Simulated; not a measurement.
**7Li NMR of paramagnetic Li2MnO3**

How far does Mn shift the 7Li and 17O resonances of Li2MnO3 at 340 K?

What was measured: Weiss constant -34 K, 6Li shift 734 ppm at 323 K, 6Li shift 755 ppm at 323 K and 6Li shift 1461 ppm at 323 K, in “Optimizing the Ueff value for DFT+U calculation of paramagnetic solid-state NMR shifts by double Fermi-contact-shift verification” (2019; arXiv:1907.10276), quoting earlier work.

Program: an electronic-structure code. Level of theory: DFT, PBEsol+U, plane-wave PAW, default files (PAW set soft_2), collinear spin, scalar-relativistic. Results are calculated unless marked as measured.

### 1. The structure

It takes space group C2/m (No. 12, monoclinic). Conventional cell: a = 4.917 Å, b = 8.507 Å, c = 5.012 Å, α = 90.00°, β = 109.38°, γ = 90.00°. Nearest to Mn lie 6 O at 1.90 to 1.92 Å. Nearest to O lie 2 Mn at 1.90 to 1.91 Å and 4 Li at 2.03 to 2.15 Å. O has 2 Mn at 1.92 Å and 4 Li at 2.00 to 2.10 Å nearest. Li has 6 O at 2.03 to 2.15 Å nearest. Nearest to Li lie 6 O at 2.00 to 2.14 Å. Li has 6 O at 2.05 to 2.06 Å nearest. Farther neighbours and most contacts between anions are not listed.

### 2. All moments parallel

The hyperfine field is read from the state with all Mn moments parallel, which stands for the saturated paramagnet. A Hubbard U holds the open shell closer to the ion than the plain functional does, which changes how much spin reaches the ligands.

input.yaml reads:

```yaml
crystal:
  lattice:
    - [2.4583, -4.25325, 0.0]
    - [2.4583, 4.25325, 0.0]
    - [-1.6627116951, 0.0, 4.7278458846]
  atoms:
    - { symbol: Mn, position: [0.1670874961, 0.8329125039, 0.0], spin: 3.0 }
    - { symbol: Mn, position: [0.8329125039, 0.1670874961, 0.0], spin: 3.0 }
    - { symbol: O, position: [0.575352386, 0.9320316261, 0.2241777847] }
    - { symbol: O, position: [0.0679683739, 0.424647614, 0.7758222153] }
    - { symbol: O, position: [0.424647614, 0.0679683739, 0.7758222153] }
    - { symbol: O, position: [0.9320316261, 0.575352386, 0.2241777847] }
    - { symbol: O, position: [0.7800712073, 0.7800712073, 0.7725253311] }
    - { symbol: O, position: [0.2199287927, 0.2199287927, 0.2274746689] }
    - { symbol: Li, position: [0.6614475193, 0.3385524807, 0.5] }
    - { symbol: Li, position: [0.3385524807, 0.6614475193, 0.5] }
    - { symbol: Li, position: [0.0, 0.0, 0.5] }
    - { symbol: Li, position: [0.5, 0.5, 0.0] }
magnetization:
  spin_polarized: true
kpoints:
  mp_grid: { grid: [5, 5, 5] }
scf:
  lower_state_search: "off"
  occupations: { method: fermi_dirac, width: 0.02 }
hamiltonian:
  xc: pbesol
  hubbard: [{ species: Mn, l: d, u_eff: 3.9 }]
output:
  efg:
    contact_densities: true
    quadrupole_moments_barn: { Mn: 0.33, O: -0.02558, Li: -0.0401 }
  forces: false
  write_density: true
  write_potential: true
  elf: true
  volumetric_format: npy
```

Run with:

```
$ dft run input.yaml --threads 4 --pin off --max-ram 8192MiB --backend cpu --events-out ev --progress --plain --runs-dir out
```

Numbers of over 12 decimals in the logs are rounded to 6 here.

The log of the run:

```text
[a pick of lines, long numbers rounded; other set-up, energy and force rows are left out]
Functional definition: PBEsol
Crystal: 12 atoms, lattice volume = 98.866 Å³
Basis set: ecut = 420 eV, 1953 PW (Γ)
Symmetry: 4 space group operations
Magnetic group: BNS 12.58 (UNI 65), of the structure as read, at distance tolerance 4.6e-5 Å
k-points: 39 of 125
Functional: x = pbesol(κ = 0.804, μ = 0.123457), c = pbesol(β = 0.046)
SCF iter   1: F=—  HF=-11923.157110 eV  |F-HF|=—  |Δ(HF+E_count)|=         —  Δρ=1.42e-1 (↑1.42e-1 ↓1.33e-1)  dr2=7.46e1  dr2_m=4.52e-1  M=5.763 μB ∫|m|=6.238 μB  β_m=0.30  ethr=3.10e-3  ⟨swp⟩=6.1  Hψ=15277  notcnv=0
preconditioner: auto → Kerker (q_TF=auto, 2.623 Å⁻¹)  [metal: Δε(μ)=0.009 eV  Ē_g=13.136 eV  σ=0.020 eV  W_gap=0.12  n_scr=26 (ndim 8)  ℏωp=27.4 eV  f_vac=0.000  D(μ)=5.80/eV (n_scr^D=62)]
SCF iter   2: F=—  HF=-11917.392437 eV  |F-HF|=—  |Δ(HF+E_count)|=    5.76e0  Δρ=6.29e-2 (↑3.84e-2 ↓6.29e-2)  dr2=4.75e0  dr2_m=8.66e-1  M=6.000 μB ∫|m|=6.928 μB  β_m=0.30  ethr=3.10e-3  ⟨swp⟩=3.4  Hψ=9363  notcnv=0  defer=599
preconditioner: auto → Resta (q_TF=auto, 2.623 Å⁻¹)  ε∞=4.9  [insulator: Δε(μ)=1.666 eV  Ē_g=13.894 eV  σ=0.020 eV  W_gap=1.00  n_scr=26 (ndim 8)  ℏωp=27.4 eV  f_vac=0.000  D(μ)=0.00/eV (n_scr^D=0)  ε∞_Penn≈4.9]
SCF iter   3: F=—  HF=-11917.571229 eV  |F-HF|=—  |Δ(HF+E_count)|=   1.79e-1  Δρ=3.07e-2 (↑3.07e-2 ↓2.63e-2)  dr2=5.64e-1  dr2_m=5.56e-1  M=6.000 μB ∫|m|=6.987 μB  β_m=0.38  ethr=3.10e-3  ⟨swp⟩=3.1  Hψ=8207  notcnv=0  defer=624
SCF iter   4: F=—  HF=-11918.168886 eV  |F-HF|=—  |Δ(HF+E_count)|=   5.98e-1  Δρ=2.18e-2 (↑1.45e-2 ↓2.18e-2)  dr2=4.16e-1  dr2_m=1.61e-1  M=6.000 μB ∫|m|=6.955 μB  β_m=0.54  ethr=7.23e-4  ⟨swp⟩=2.4  Hψ=5976  notcnv=0  defer=624
SCF iter   5: F=—  HF=-11918.576036 eV  |F-HF|=—  |Δ(HF+E_count)|=   4.07e-1  Δρ=5.00e-3 (↑5.00e-3 ↓2.90e-3)  dr2=5.31e-2  dr2_m=2.95e-3  M=6.000 μB ∫|m|=6.903 μB  β_m=0.75  ethr=5.34e-4  ⟨swp⟩=3.4  Hψ=8109  notcnv=0  defer=624
SCF iter   6: F=—  HF=-11918.576470 eV  |F-HF|=—  |Δ(HF+E_count)|=   4.33e-4  Δρ=1.65e-3 (↑1.65e-3 ↓1.35e-3)  dr2=4.36e-3  dr2_m=8.04e-4  M=6.000 μB ∫|m|=6.848 μB  β_m=0.76  ethr=6.80e-5  ⟨swp⟩=2.9  Hψ=5725  notcnv=0  defer=624
SCF iter   7: F=—  HF=-11918.576981 eV  |F-HF|=—  |Δ(HF+E_count)|=   5.12e-4  Δρ=1.03e-3 (↑8.35e-4 ↓1.03e-3)  dr2=2.04e-3  dr2_m=2.87e-4  M=6.000 μB ∫|m|=6.832 μB  β_m=0.82  ethr=5.58e-6  ⟨swp⟩=2.0  Hψ=6240  notcnv=0  defer=624
SCF iter   8: F=—  HF=-11918.577188 eV  |F-HF|=—  |Δ(HF+E_count)|=   2.07e-4  Δρ=4.79e-4 (↑4.62e-4 ↓4.79e-4)  dr2=3.71e-4  dr2_m=8.75e-5  M=6.000 μB ∫|m|=6.818 μB  β_m=0.75  ethr=2.61e-6  ⟨swp⟩=2.0  Hψ=6185  notcnv=0  defer=624
SCF iter   9: F=—  HF=-11918.577199 eV  |F-HF|=—  |Δ(HF+E_count)|=   1.00e-5  Δρ=2.99e-4 (↑2.99e-4 ↓1.25e-4)  dr2=3.25e-5  dr2_m=3.89e-5  M=6.000 μB ∫|m|=6.806 μB  β_m=0.88  ethr=4.76e-7  ⟨swp⟩=2.0  Hψ=7009  notcnv=0  defer=624
SCF iter  10: F=—  HF=-11918.577234 eV  |F-HF|=—  |Δ(HF+E_count)|=   3.53e-5  Δρ=1.75e-4 (↑1.75e-4 ↓3.80e-5)  dr2=4.16e-5  dr2_m=4.30e-6  M=6.000 μB ∫|m|=6.798 μB  β_m=0.94  ethr=4.17e-8  ⟨swp⟩=2.3  Hψ=5748  notcnv=0  defer=624
SCF iter  11: F=-11918.577232 eV  HF=-11918.577231 eV  |F-HF|=7.54e-8  |Δ(HF+E_count)|=   2.37e-6  Δρ=1.08e-5 (↑9.96e-6 ↓1.08e-5)  dr2=4.64e-8  dr2_m=8.43e-8  M=6.000 μB ∫|m|=6.796 μB  β_m=0.97  ethr=1.28e-10  ⟨swp⟩=9.5  Hψ=19861  notcnv=0
iter 12 met the thresholds in force, and the SCF goes on: an eigenvalue changes by 1.02 meV, over its tolerance of 0.50 meV (output.eigenvalues, Limitations)
SCF iter  12: F=-11918.577232 eV  HF=-11918.577232 eV  |F-HF|=5.60e-8  |Δ(HF+E_count)|=   1.34e-7  Δρ=7.06e-6 (↑7.06e-6 ↓2.25e-6)  dr2=7.57e-8  dr2_m=7.90e-9  M=6.000 μB ∫|m|=6.795 μB  β_m=0.98  ethr=5.94e-11  ⟨swp⟩=1.0  Hψ=10573  notcnv=0
SCF iter  13: F=-11918.577232 eV  HF=-11918.577232 eV  |F-HF|=3.64e-11  |Δ(HF+E_count)|=   1.77e-9  Δρ=3.07e-7 (↑2.93e-7 ↓3.07e-7)  dr2=4.45e-10  dr2_m=2.11e-11  M=6.000 μB ∫|m|=6.795 μB  ethr=5.94e-11  ⟨swp⟩=1.0  Hψ=10221  notcnv=0
SCF 1 converged in 13 iterations: F = -11918.577232 eV  dr2 = 4.45e-10
SCF converged after 13 iterations
an eigenvalue changed by more than its tolerance at an iteration that met the thresholds in force, so the SCF went on 1 time: the last check found none over its tolerance
Magnetization: 6.0000 μB (42.0000 up, 36.0000 down)
Absolute magnetization: 6.8224 μB (∫|ρ↑−ρ↓|, with the PAW one-centre terms)
Per-site moments (μB) at R_I (Å): [(2.671233, 0.784519), (2.671233, 0.784519), (-0.032986, 0.784519), (-0.032986, 0.784519), (-0.032986, 0.784519), (-0.032986, 0.784519), (-0.030347, 0.790357), (-0.030347, 0.790357), (0.000647664, 0.837688), (0.000647664, 0.837688), (0.000677825, 0.826505), (0.00533708, 0.844329)]
Free energy (F): -11918.577232 eV
Fermi energy:    8.510093 eV
--- PAW observables at the nuclei: V_zz in 10²¹ V/m², potentials from the cell's mean, atoms counted from 1 ---
  atom   1  Mn V_zz =    +0.467365   η = 0.2615   by run symmetry: allowed   C_q = +3.7293 MHz
            electrostatic potential = -3025.703087 V   contact ρ = 87598.249591 e/Å³   contact ρ_s (e/Å³): all electrons -1.970473, valence +4.876879
  atom   2  Mn V_zz =    +0.467365   η = 0.2615   by run symmetry: allowed   C_q = +3.7293 MHz
            electrostatic potential = -3025.703087 V   contact ρ = 87598.249591 e/Å³   contact ρ_s (e/Å³): all electrons -1.970473, valence +4.876879
  atom   3  O  V_zz =    -7.233147   η = 0.3289   by run symmetry: allowed   C_q = +4.4739 MHz
            electrostatic potential = -622.651424 V   contact ρ = 2143.458326 e/Å³   contact ρ_s (e/Å³): all electrons +0.059178, valence -0.003360
  atom   4  O  V_zz =    -7.233147   η = 0.3289   by run symmetry: allowed   C_q = +4.4739 MHz
            electrostatic potential = -622.651424 V   contact ρ = 2143.458326 e/Å³   contact ρ_s (e/Å³): all electrons +0.059178, valence -0.003360
  atom   5  O  V_zz =    -7.233147   η = 0.3289   by run symmetry: allowed   C_q = +4.4739 MHz
            electrostatic potential = -622.651424 V   contact ρ = 2143.458326 e/Å³   contact ρ_s (e/Å³): all electrons +0.059178, valence -0.003360
  atom   6  O  V_zz =    -7.233147   η = 0.3289   by run symmetry: allowed   C_q = +4.4739 MHz
            electrostatic potential = -622.651424 V   contact ρ = 2143.458326 e/Å³   contact ρ_s (e/Å³): all electrons +0.059178, valence -0.003360
  atom   7  O  V_zz =    -7.010243   η = 0.2963   by run symmetry: allowed   C_q = +4.3360 MHz
            electrostatic potential = -622.636352 V   contact ρ = 2143.238816 e/Å³   contact ρ_s (e/Å³): all electrons +0.038620, valence -0.017938
  atom   8  O  V_zz =    -7.010243   η = 0.2963   by run symmetry: allowed   C_q = +4.3360 MHz
            electrostatic potential = -622.636352 V   contact ρ = 2143.238816 e/Å³   contact ρ_s (e/Å³): all electrons +0.038620, valence -0.017938
  atom   9  Li V_zz =    +0.073085   η = 0.2326   by run symmetry: allowed   C_q = -0.0709 MHz
            electrostatic potential = -171.103884 V   contact ρ = 92.985863 e/Å³   contact ρ_s (e/Å³): all electrons +0.033596, valence +0.033080
  atom  10  Li V_zz =    +0.073085   η = 0.2326   by run symmetry: allowed   C_q = -0.0709 MHz
            electrostatic potential = -171.103884 V   contact ρ = 92.985863 e/Å³   contact ρ_s (e/Å³): all electrons +0.033596, valence +0.033080
  atom  11  Li V_zz =    -0.137137   η = 0.0412   by run symmetry: allowed   C_q = +0.1330 MHz
            electrostatic potential = -171.134645 V   contact ρ = 93.000087 e/Å³   contact ρ_s (e/Å³): all electrons +0.035428, valence +0.034895
  atom  12  Li V_zz =    -0.013647   η = 0.9420   by run symmetry: allowed   C_q = +0.0132 MHz
            electrostatic potential = -171.633949 V   contact ρ = 93.055497 e/Å³   contact ρ_s (e/Å³): all electrons +0.069526, valence +0.068965
--- Band table (eV; the first three rows and the last of 78) ---
  k-point 0 ↑: bands = ["-73.4882", "-73.4732", "-42.3436", "-42.3426", "-42.2932", "-42.2700", "-42.2651", "-42.2626", "-34.7518", "-34.7139", "-34.6993", "-34.2850", "-10.5640", "-9.0239", "-8.9587", "-8.9403", "-8.9110", "-8.9069", "1.0382", "1.5451", "1.5470", "2.0297", "2.0573", "2.0685", "2.9473", "2.9936", "3.8314", "3.9722", "4.2508", "4.2910", "4.7468", "5.5069", "5.5110", "5.6394", "6.2010", "6.2695", "6.3295", "6.7574", "6.8272", "7.0439", "7.2609", "7.2803", "9.9841", "10.0053", "10.5158", "10.5258", "15.0605", "16.3628", "18.6440", "19.0192", "19.0231", "19.1332", "21.0278", "21.2439"]
  k-point 1 ↑: bands = ["-73.4881", "-73.4732", "-42.3436", "-42.3426", "-42.2933", "-42.2700", "-42.2651", "-42.2626", "-34.7513", "-34.7137", "-34.6995", "-34.2852", "-10.5159", "-9.0882", "-8.9569", "-8.9568", "-8.9086", "-8.9076", "1.2106", "1.5431", "1.5544", "1.9149", "2.0490", "2.2059", "2.9607", "3.0143", "3.7500", "3.7808", "4.4788", "4.5166", "4.7223", "5.1314", "5.5626", "5.8598", "6.0340", "6.2480", "6.2543", "6.7835", "6.7997", "6.9207", "7.2390", "7.2584", "9.9905", "9.9945", "10.5262", "10.5414", "15.4133", "16.4989", "18.7473", "18.9262", "18.9527", "19.1702", "21.0619", "21.2471"]
  k-point 2 ↑: bands = ["-73.4880", "-73.4732", "-42.3436", "-42.3425", "-42.2934", "-42.2700", "-42.2650", "-42.2626", "-34.7505", "-34.7134", "-34.6997", "-34.2854", "-10.4264", "-9.2193", "-8.9618", "-8.9539", "-8.9112", "-8.9080", "1.5157", "1.5302", "1.5702", "1.9644", "2.0405", "2.1441", "2.9812", "3.0027", "3.8041", "3.8766", "4.3877", "4.5311", "4.7374", "5.2802", "5.5466", "5.6069", "5.7134", "6.2605", "6.2745", "6.6869", "6.7819", "6.8987", "7.2039", "7.2219", "9.9868", "9.9882", "10.5319", "10.5764", "16.1003", "16.6964", "18.6216", "18.9696", "18.9994", "19.1154", "21.0305", "21.2693"]
  k-point 38 ↓: bands = ["-70.0692", "-70.0614", "-39.0363", "-39.0035", "-38.9529", "-38.9402", "-38.9275", "-38.9258", "-34.7313", "-34.7198", "-34.7006", "-34.2737", "-9.9583", "-9.3572", "-9.1300", "-8.9989", "-8.9792", "-8.8932", "2.6919", "3.0164", "3.3742", "3.4968", "3.5808", "4.0756", "4.1497", "4.4304", "4.6217", "5.1043", "5.4093", "5.5580", "5.6299", "5.9987", "6.2125", "6.3761", "6.6930", "6.9182", "10.7037", "10.7944", "10.9706", "11.1520", "11.3593", "11.4507", "11.7996", "12.0174", "12.1882", "12.3537", "17.5457", "17.8444", "18.1897", "18.7124", "19.6264", "19.8666", "21.0383", "21.1170"]
Occupation matrices written to <dir>
```

It took 34 s on 4 threads of Intel Xeon at 2.80GHz (Skylake/Cascade Lake), shared host; peak memory 0.78 GiB.

The cell holds 6.00 μB on 2 Mn, so S = 1.50. The contact field is B = (2μ₀/3) μB ρ_s, 7.769 T for 1 e/Å³, and A_iso = γB/(2πS) sums over all ions. The valence part leaves out the polarisation of the shells that the files keep in the core (H has none; for Li and Na most or all inner electrons count as valence):

```tsv
site	atom	atoms in cell	links to Mn	field (T)	valence part (T)	A_iso (MHz)
Li(1)	9	2	8 Mn through links of 91 to 95° (8) and 172° (4)	0.261	0.257	2.88
Li(2)	11	1	8 Mn through links of 91 to 95° (8) and 173° (4)	0.275	0.271	3.04
Li(3)	12	1	6 Mn through links of 91° (12)	0.540	0.536	5.96
O(1)	3	4	bonded to 2 Mn at 1.90 Å	0.460	-0.0261	-1.77
O(2)	7	2	bonded to 2 Mn at 1.92 Å	0.300	-0.139	-1.16
```

Spin density in the ac plane of the conventional cell at fractional y = 0.161, with atoms of Mn and O and Li within 0.2 Å of it.

Values in e/Å³, 14 rows by 14 columns, each cell a mean:
```
 3.3  0.7  0.1  0.0  0.0  0.0  0.0  0.0  0.0  0.0  0.0  0.2  1.2  3.4
 0.7  0.1  0.0  0.0  0.0  0.0  0.0  0.0  0.0  0.0  0.0  0.2  0.5  1.2
 0.1  0.0 -0.1 -0.1  0.0  0.0  0.0  0.0  0.0  0.0  0.0  0.1  0.2  0.2
 0.0  0.0 -0.1  0.0  0.0  0.0  0.0  0.0  0.0  0.0  0.0  0.0  0.0  0.0
 0.0  0.0  0.0  0.0  0.0  0.0  0.0  0.0  0.0  0.0  0.0  0.0  0.0  0.0
 0.0  0.0  0.0  0.0  0.0  0.0  0.0  0.0  0.0  0.0  0.0  0.0  0.0  0.0
 0.0  0.0  0.0  0.0  0.0  0.0  0.0  0.0  0.0  0.0  0.0  0.0  0.0  0.0
 0.0  0.0  0.0  0.0  0.0  0.0  0.0  0.0  0.0  0.0  0.0  0.0  0.0  0.0
 0.0  0.0  0.0  0.0  0.0  0.0  0.0  0.0  0.0  0.0  0.0  0.0  0.0  0.0
 0.0  0.0  0.0  0.0  0.0  0.0  0.0  0.0  0.0  0.0  0.0  0.0  0.0  0.0
 0.1  0.1  0.0  0.0  0.0  0.0  0.0  0.0  0.0  0.0  0.0 -0.1  0.0  0.0
 0.5  0.4  0.2  0.0  0.0  0.0  0.0  0.0  0.0  0.0  0.0 -0.1  0.0  0.1
 2.3  1.4  0.4  0.1  0.0  0.0  0.0  0.0  0.0  0.0  0.0  0.0  0.1  0.7
 5.2  2.3  0.5  0.1  0.0  0.0  0.0  0.0  0.0  0.0  0.0  0.1  0.7  3.3
```
Columns run along a (4.9 Å), rows up along c (5.0 Å), edges of the conventional cell, whose origin can differ from the input's. Atoms in or near the plane, at fractional coordinates: Mn at (0.00, 0.00), O at (0.75, 0.22), O at (0.25, 0.78), Li at (0.50, 0.50).

### 3. Spin flips

Above the ordering point the moments are not free: their couplings set the Weiss constant, which scales every shift. Reversing one ion measures these couplings, and shows at once how much of each shift that ion sends.

input.yaml, as its differences from that of step 2:

```diff
@@ -6,4 +6,4 @@
   atoms:
-    - { symbol: Mn, position: [0.1670874961, 0.8329125039, 0.0], spin: 3.0 }
-    - { symbol: Mn, position: [0.8329125039, 0.1670874961, 0.0], spin: 3.0 }
+    - { symbol: Mn, position: [0.1670874961, 0.8329125039, 0.0], spin: -2.7 }
+    - { symbol: Mn, position: [0.8329125039, 0.1670874961, 0.0], spin: 2.7 }
     - { symbol: O, position: [0.575352386, 0.9320316261, 0.2241777847] }
@@ -33,5 +33 @@
   forces: false
-  write_density: true
-  write_potential: true
-  elf: true
-  volumetric_format: npy
```

The log of the run:

```text
[a pick of lines, long numbers rounded; other set-up, energy and force rows are left out]
[...]
atom   1  Mn V_zz =    +0.551734   η = 0.3614   by run symmetry: allowed   C_q = +4.4025 MHz
[...]
atom   2  Mn V_zz =    +0.551748   η = 0.3614   by run symmetry: allowed   C_q = +4.4026 MHz
[...]
atom   3  O  V_zz =    -6.893278   η = 0.3880   by run symmetry: allowed   C_q = +4.2636 MHz
[...]
atom   4  O  V_zz =    -6.893278   η = 0.3880   by run symmetry: allowed   C_q = +4.2636 MHz
[...]
atom   5  O  V_zz =    -6.893282   η = 0.3880   by run symmetry: allowed   C_q = +4.2636 MHz
[...]
atom   6  O  V_zz =    -6.893282   η = 0.3880   by run symmetry: allowed   C_q = +4.2636 MHz
[...]
atom   7  O  V_zz =    -6.726536   η = 0.3525   by run symmetry: allowed   C_q = +4.1605 MHz
[...]
atom   8  O  V_zz =    -6.726536   η = 0.3525   by run symmetry: allowed   C_q = +4.1605 MHz
[...]
atom   9  Li V_zz =    +0.071924   η = 0.2314   by run symmetry: allowed   C_q = -0.0697 MHz
[...]
atom  10  Li V_zz =    +0.071930   η = 0.2316   by run symmetry: allowed   C_q = -0.0697 MHz
[...]
atom  11  Li V_zz =    -0.135247   η = 0.0588   by run symmetry: allowed   C_q = +0.1311 MHz
[...]
atom  12  Li V_zz =    -0.013025   η = 0.9422   by run symmetry: allowed   C_q = +0.0126 MHz
[...]
Occupation matrices written to <dir>
```

Elapsed: 50 s, on 4 threads; peak memory 0.72 GiB; 1.9 min of CPU time.

The parallel state has -11918.5772 eV at zero smearing. Each flip reverses one ion with all its periodic images. It gives an energy and, by half the change of the contact field, the share of that set of ions in each shift at 340 K (ppm; atoms of one site can get unlike shares):

```tsv
atom reversed	energy (eV)	change (meV)	Li(1)	Li(2)	Li(3)	O(1)	O(2)
Mn1	-11918.5524	24.8	341 / 441	412	808	572 / 805	449
```

In mean-field theory Θ = ΔE (S + 1) / (6 S k_B): Θ = 80 K. Couplings between an ion and its own images are missing, but in this cell they lie beyond the nearest magnetic neighbours. The measured Θ = -34 K is used for the shifts.

(Part 1 of 2 ends here.)

[Logs are printed without paths, hosts, clocks, repeated set-up lines and the standing remarks that a program may print on its own settings, such as how far it seeks lower states.]

[Hosts, paths, dates, database ids (printed as entryN), source tags and the programs' standing remarks are cut or masked in the printed files.]
